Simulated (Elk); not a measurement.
# Cost against accuracy in the optics of BN, part 2 of 2

How far do the settings move the optical read-outs of BN? The cell comes from an older database entry, whose edges can differ from later determinations, mostly by under a per cent.

Elk 11.2.3 (patched build); DFT, PBE, all-electron APW+lo, Dirac cores, scalar-relativistic bands, independent-particle optical response without local fields.

So far. Step 9 (Scissors of 2 eV): ε∞ goes from 4.63 to 4.15, at about the same cost with the bands' step included (this step alone took 3.3 s, against 3.2 s).

The database entry behind the starting cell has ideal inner coordinates that were not refined, so it need not match the best structure at ambient conditions.

## Step 10: Scissors of 3 eV

The input, elk.in:

```
tasks
  121

optcomp
  1 1
  3 3

xctype
  20

nempty
  9

lorbcnd
  .true.

rgkmax
  7.0

swidth
  0.0055124

wplot
  400 100 0
  0.0 0.51449

scissor
  0.110248

sppath
  './'

avec
  4.792345452051 0.000000000000 0.000000000000
  -2.396172726025 4.150292905192 0.000000000000
  0.000000000000 0.000000000000 7.934959997304

atoms
  2
  'N.in'
  2
  0.333333333300 0.666666666700 0.875000000000   0.000 0.000 0.000
  0.666666666700 0.333333333300 0.375000000000   0.000 0.000 0.000
  'B.in'
  2
  0.333333333300 0.666666666700 0.500000000000   0.000 0.000 0.000
  0.666666666700 0.333333333300 0.000000000000   0.000 0.000 0.000

ngridk
  12 12 7
```

Launch:

```console
> OMP_NUM_THREADS=4 elk
```

Output:

```text
┌─────────────────────────────────┐
│ Elk code version 11.2.3 started │
└─────────────────────────────────┘

Info(readinput): the functional depends on the density's gradient
 muffin-tin radial points multiplied by    2.00000
 (not where nrmtscf is given)

┌────────────────────┐
│ Current task : 121 │
└────────────────────┘
Info(checkmt): changed muffin-tin radius of species 1 (N) from   1.8000 to   1.4446
Info(checkmt): changed muffin-tin radius of species 2 (B) from   1.8000 to   1.4446

Info(findsymcrys): atomic basis shift (lattice) :
  0.6666666667      0.3333333333      0.1250000000
See GEOMETRY.OUT for new atomic positions

Info(dielectric):
 dielectric tensor written to EPSILON_ij.OUT
 optical conductivity written to SIGMA_ij.OUT
 for components
  i = 1, j = 1
  i = 3, j = 3

┌──────────────────┐
│ Elk code stopped │
└──────────────────┘
```

It took 3.3 s on 4 threads of Intel Xeon Platinum 8488C (Sapphire Rapids), shared host; peak memory 0.04 GiB.

Numbers from this step:

| Property | Result |
| --- | --- |
| electronic dielectric constant ε∞, mean over x, y and z (by symmetry where fewer were run) | 3.951 |

The Im ε, E ∥ x has structure finer than the step of the table below, so its rows give means over 0.5 eV, whole bins alone (the curve runs from 0 to 14.0 eV). Peaks (eV: height): base run 10.71: 14.4, 11.76: 13.8; scissors of 3 eV 13.72: 14.4.

The runs together, line E ∥ x. Table of Im ε, E ∥ x by photon energy; means over each step:

```csv
photon energy (eV),base run,scissors of 3 eV
0.5,0.00336,0.00172
1.0,0.00679,0.00347
1.5,0.0104,0.00526
2.0,0.0142,0.00713
2.5,0.0184,0.00909
3.0,0.0230,0.0112
3.5,0.0282,0.0135
4.0,0.0343,0.0159
4.5,0.0416,0.0187
5.0,0.0504,0.0218
5.5,0.0613,0.0253
6.0,0.0755,0.0294
6.5,0.0944,0.0341
7.0,0.121,0.0397
7.5,0.162,0.0466
8.0,0.234,0.0550
8.5,0.457,0.0656
9.0,1.02,0.0795
9.5,2.18,0.0981
10.0,5.13,0.124
10.5,10.9,0.165
11.0,12.7,0.237
11.5,12.3,0.461
12.0,12.4,1.02
12.5,9.57,2.18
13.0,8.32,5.13
13.5,7.73,10.9
```

ε∞ goes from 4.63 to 3.95, at about the same cost with the bands' step included (this step alone took 3.3 s, against 3.2 s).

## Step 11: RPA with local fields

Local fields let the induced charge screen the field inside the cell, which as a rule lowers ε, most along directions where the density is uneven.

This step: DFT, PBE, all-electron APW+lo, Dirac cores, scalar-relativistic bands, RPA, optical limit (Elk 11.2.3 (patched build)).

elk.in, as its differences from that of step 10:

```diff
@@ -1,3 +1,9 @@
 tasks
-  121
+  320
+
+fxctype
+  1
+
+gmaxrf
+  2.0
 
@@ -26,5 +32,2 @@
 
-scissor
-  0.110248
-
 sppath
```

Launch:

```console
> OMP_NUM_THREADS=4 elk
```

Output:

```text
┌─────────────────────────────────┐
│ Elk code version 11.2.3 started │
└─────────────────────────────────┘

Info(readinput): the functional depends on the density's gradient
 muffin-tin radial points multiplied by    2.00000
 (not where nrmtscf is given)

┌────────────────────┐
│ Current task : 320 │
└────────────────────┘
Info(checkmt): changed muffin-tin radius of species 1 (N) from   1.8000 to   1.4446
Info(checkmt): changed muffin-tin radius of species 2 (B) from   1.8000 to   1.4446

Info(findsymcrys): atomic basis shift (lattice) :
  0.6666666667      0.3333333333      0.1250000000
See GEOMETRY.OUT for new atomic positions

Warning(linengy): could not find 1 linearisation energies in s.c. loop 1

Info(tddftlr):
 Dielectric tensor written to EPSILON_TDDFT_ij.OUT
 Inverse written to EPSINV_TDDFT_ij.OUT
 Macroscopic part written to EPSM_TDDFT_ij.OUT
 for components
  i = 1, j = 1
  i = 3, j = 3

 Faraday angle parameters Δδ and Δβ written to FARADAY.OUT
 MOKE Kerr angle written to KERR_TDDFT.OUT
 Magnetic linear dichroism (MLD) spectrum written to MLD.OUT

 Note that the q-vector is zero and therefore the head of the
 tensor is a 3 × 3 matrix and the wings are 3 × ngrf matrices

┌──────────────────┐
│ Elk code stopped │
└──────────────────┘
```

Wall time 82 s (4 threads); peak memory 0.08 GiB.

Read-outs, printed or worked out from the files:

```
electronic dielectric constant ε∞, mean over x, y and z (by symmetry where fewer were run) : 4.445
```

The runs together, line E ∥ x. The Im ε, E ∥ x by photon energy; read off at these points:

```csv
photon energy (eV),base run,RPA with local fields
0.00,0,-
0.50,0.00336,0.00311
1.00,0.00678,0.00629
1.50,0.0104,0.00960
2.00,0.0142,0.0131
2.50,0.0183,0.0170
3.00,0.0230,0.0212
3.50,0.0282,0.0261
4.00,0.0343,0.0317
4.50,0.0415,0.0383
5.00,0.0503,0.0464
5.50,0.0612,0.0564
6.00,0.0753,0.0692
6.50,0.0941,0.0864
7.00,0.120,0.110
7.50,0.160,0.147
8.00,0.230,0.211
8.50,0.443,0.414
9.00,1.00,0.928
9.50,2.19,2.00
10.00,5.25,4.71
10.50,10.6,9.04
10.71,14.4,12.6
10.74,14.3,12.6
11.00,12.7,11.4
11.50,11.8,10.7
11.76,13.8,12.6
12.00,12.6,11.9
12.50,9.74,9.28
13.00,8.75,8.33
13.50,7.69,7.13
```

ε∞ goes from 4.63 to 4.44, at 2.0 times the base run's time with the bands' step included (this step alone took 82 s, against 3.2 s).

## Step 12: RPA with local fields with scissors of 0.5 eV

The induced potential is part of this response.

elk.in, as its differences from that of step 11:

```diff
@@ -32,2 +32,5 @@
 
+scissor
+  0.018375
+
 sppath
```

Launch:

```console
> OMP_NUM_THREADS=4 elk
```

Output:

```text
┌─────────────────────────────────┐
│ Elk code version 11.2.3 started │
└─────────────────────────────────┘

Info(readinput): the functional depends on the density's gradient
 muffin-tin radial points multiplied by    2.00000
 (not where nrmtscf is given)

┌────────────────────┐
│ Current task : 320 │
└────────────────────┘
Info(checkmt): changed muffin-tin radius of species 1 (N) from   1.8000 to   1.4446
Info(checkmt): changed muffin-tin radius of species 2 (B) from   1.8000 to   1.4446

Info(findsymcrys): atomic basis shift (lattice) :
  0.6666666667      0.3333333333      0.1250000000
See GEOMETRY.OUT for new atomic positions

Warning(linengy): could not find 1 linearisation energies in s.c. loop 1

Info(tddftlr):
 Dielectric tensor written to EPSILON_TDDFT_ij.OUT
 Inverse written to EPSINV_TDDFT_ij.OUT
 Macroscopic part written to EPSM_TDDFT_ij.OUT
 for components
  i = 1, j = 1
  i = 3, j = 3

 Faraday angle parameters Δδ and Δβ written to FARADAY.OUT
 MOKE Kerr angle written to KERR_TDDFT.OUT
 Magnetic linear dichroism (MLD) spectrum written to MLD.OUT

 Note that the q-vector is zero and therefore the head of the
 tensor is a 3 × 3 matrix and the wings are 3 × ngrf matrices

┌──────────────────┐
│ Elk code stopped │
└──────────────────┘
```

It took 81 s on 4 threads; peak memory 0.08 GiB.

This step gave:

```
electronic dielectric constant ε∞, mean over x, y and z (by symmetry where fewer were run) : 4.319
```

The runs together, line E ∥ x. The Im ε, E ∥ x by photon energy; read off at these points:

```csv
photon energy (eV),base run,RPA with local fields with scissors of 0.5 eV
0.00,0,-
0.50,0.00336,0.00275
1.00,0.00678,0.00556
1.50,0.0104,0.00848
2.00,0.0142,0.0116
2.50,0.0183,0.0149
3.00,0.0230,0.0186
3.50,0.0282,0.0227
4.00,0.0343,0.0274
4.50,0.0415,0.0329
5.00,0.0503,0.0394
5.50,0.0612,0.0474
6.00,0.0753,0.0573
6.50,0.0941,0.0701
7.00,0.120,0.0872
7.50,0.160,0.111
8.00,0.230,0.148
8.50,0.443,0.212
9.00,1.00,0.415
9.50,2.19,0.929
10.00,5.25,2.00
10.50,10.6,4.72
10.71,14.4,5.76
11.00,12.7,9.05
11.24,11.6,12.6
11.50,11.8,11.4
11.76,13.8,10.5
12.00,12.6,10.7
12.50,9.74,11.9
13.00,8.75,9.28
13.50,7.69,8.34
```

ε∞ goes from 4.63 to 4.32, at 2.0 times the base run's time with the bands' step included (this step alone took 81 s, against 3.2 s). Kernel and scissors change together here, so their effects are mixed.

## Step 13: RPA with local fields with scissors of 1 eV

elk.in, as its differences from that of step 12:

```diff
@@ -33,3 +33,3 @@
 scissor
-  0.018375
+  0.036749
```

Launch:

```console
> OMP_NUM_THREADS=4 elk
```

Output:

```text
┌─────────────────────────────────┐
│ Elk code version 11.2.3 started │
└─────────────────────────────────┘

Info(readinput): the functional depends on the density's gradient
 muffin-tin radial points multiplied by    2.00000
 (not where nrmtscf is given)

┌────────────────────┐
│ Current task : 320 │
└────────────────────┘
Info(checkmt): changed muffin-tin radius of species 1 (N) from   1.8000 to   1.4446
Info(checkmt): changed muffin-tin radius of species 2 (B) from   1.8000 to   1.4446

Info(findsymcrys): atomic basis shift (lattice) :
  0.6666666667      0.3333333333      0.1250000000
See GEOMETRY.OUT for new atomic positions

Warning(linengy): could not find 1 linearisation energies in s.c. loop 1

Info(tddftlr):
 Dielectric tensor written to EPSILON_TDDFT_ij.OUT
 Inverse written to EPSINV_TDDFT_ij.OUT
 Macroscopic part written to EPSM_TDDFT_ij.OUT
 for components
  i = 1, j = 1
  i = 3, j = 3

 Faraday angle parameters Δδ and Δβ written to FARADAY.OUT
 MOKE Kerr angle written to KERR_TDDFT.OUT
 Magnetic linear dichroism (MLD) spectrum written to MLD.OUT

 Note that the q-vector is zero and therefore the head of the
 tensor is a 3 × 3 matrix and the wings are 3 × ngrf matrices

┌──────────────────┐
│ Elk code stopped │
└──────────────────┘
```

The job ended after 1.8 min (4 threads; peak memory 0.08 GiB; 6.7 min of CPU time).

Numbers from this step:

```
electronic dielectric constant ε∞, mean over x, y and z (by symmetry where fewer were run) : 4.203
```

The runs together, line E ∥ x. Table of Im ε, E ∥ x by photon energy; read off at these points:

```csv
photon energy (eV),base run,RPA with local fields with scissors of 1 eV
0.000,0,-
0.250,0.00167,0.00121
0.500,0.00336,0.00245
0.750,0.00506,0.00369
1.000,0.00678,0.00494
1.250,0.00855,0.00622
1.500,0.0104,0.00753
1.750,0.0122,0.00887
2.000,0.0142,0.0103
2.250,0.0162,0.0117
2.500,0.0183,0.0132
2.750,0.0206,0.0147
3.000,0.0230,0.0164
3.250,0.0255,0.0181
3.500,0.0282,0.0199
3.750,0.0311,0.0219
4.000,0.0343,0.0239
4.250,0.0377,0.0262
4.500,0.0415,0.0285
4.750,0.0457,0.0311
5.000,0.0503,0.0339
5.250,0.0554,0.0370
5.500,0.0612,0.0404
5.750,0.0678,0.0441
6.000,0.0753,0.0483
6.250,0.0839,0.0529
6.500,0.0941,0.0582
6.750,0.106,0.0641
7.000,0.120,0.0709
7.250,0.138,0.0788
7.500,0.160,0.0880
7.750,0.189,0.0988
8.000,0.230,0.112
8.250,0.295,0.128
8.500,0.443,0.148
8.750,0.657,0.175
9.000,1.00,0.212
9.250,1.45,0.275
9.500,2.19,0.416
9.750,3.06,0.617
10.000,5.25,0.930
10.250,7.10,1.34
10.500,10.6,2.00
10.710,14.4,2.55
10.750,14.3,2.78
11.000,12.7,4.71
11.250,11.6,6.06
11.500,11.8,9.06
11.750,13.7,12.6
12.000,12.6,11.5
12.250,10.4,10.4
12.500,9.74,10.7
12.750,8.60,12.5
13.000,8.75,11.9
13.250,7.56,9.99
13.500,7.69,9.29
13.750,7.64,8.23
```

ε∞ goes from 4.63 to 4.20, at 2.3 times the base run's time with the bands' step included (this step alone took 1.8 min, against 3.2 s). Kernel and scissors change together here, so their effects are mixed.

## Step 14: Cost and result

Times include the step that made the bands; memory is that of the last step alone.

Times are for 4 threads of Intel Xeon Platinum 8488C (Sapphire Rapids), shared host. The series side by side:

```csv
no.,run,"electronic dielectric constant ε∞, mean over x, y and z (by symmetry where fewer were run)",time,memory (GiB)
1,independent particles,4.633,79 s,0.04
2,scissors of 0.25 eV,4.564,78 s,0.04
3,scissors of 0.5 eV,4.497,78 s,0.04
4,scissors of 0.75 eV,4.433,78 s,0.03
5,scissors of 1 eV,4.372,78 s,0.03
6,scissors of 1.5 eV,4.255,79 s,0.04
7,scissors of 2 eV,4.147,79 s,0.03
8,scissors of 3 eV,3.951,79 s,0.04
9,RPA with local fields,4.445,2.6 min,0.08
10,RPA with local fields with scissors of 0.5 eV,4.319,2.6 min,0.08
11,RPA with local fields with scissors of 1 eV,4.203,3.1 min,0.08
```

## Step 15: Results

```
electronic dielectric constant ε∞, mean over x, y and z (by symmetry where fewer were run) (independent particles) : 4.63
```

In words: ε∞ moves most in “scissors of 3 eV” (-15 %), “scissors of 2 eV” (-11 %) and “RPA with local fields with scissors of 1 eV” (-9 %). On the mesh the gap is 5.23 eV and the least direct gap 8.38 eV, so on this mesh the band edges lie at different points. Across the runs of step 14 the electronic dielectric constant ε∞, mean over x, y and z (by symmetry where fewer were run) runs from 3.95 (scissors of 3 eV) to 4.63 (independent particles), while the wall time spans a factor of 2.3. In the base spectrum excitons and phonon-assisted transitions are missing, and so are local fields; PBE gaps are as a rule too small, which pulls the onset down and ε∞ up. In the base run the sum runs over mesh points 0.24 Å⁻¹ apart with no interpolation, so peaks are partly noise of the mesh and static values carry its error.

[Machine, clock and banner lines and Python warnings are left out of the logs.]

[Logs are printed without paths, hosts, clocks, repeated set-up lines and the standing remarks that a program may print on its own settings, such as how far it seeks lower states.]

[Hosts, paths, dates, database ids (printed as entryN), source tags and the programs' standing remarks are cut or masked in the printed files.]
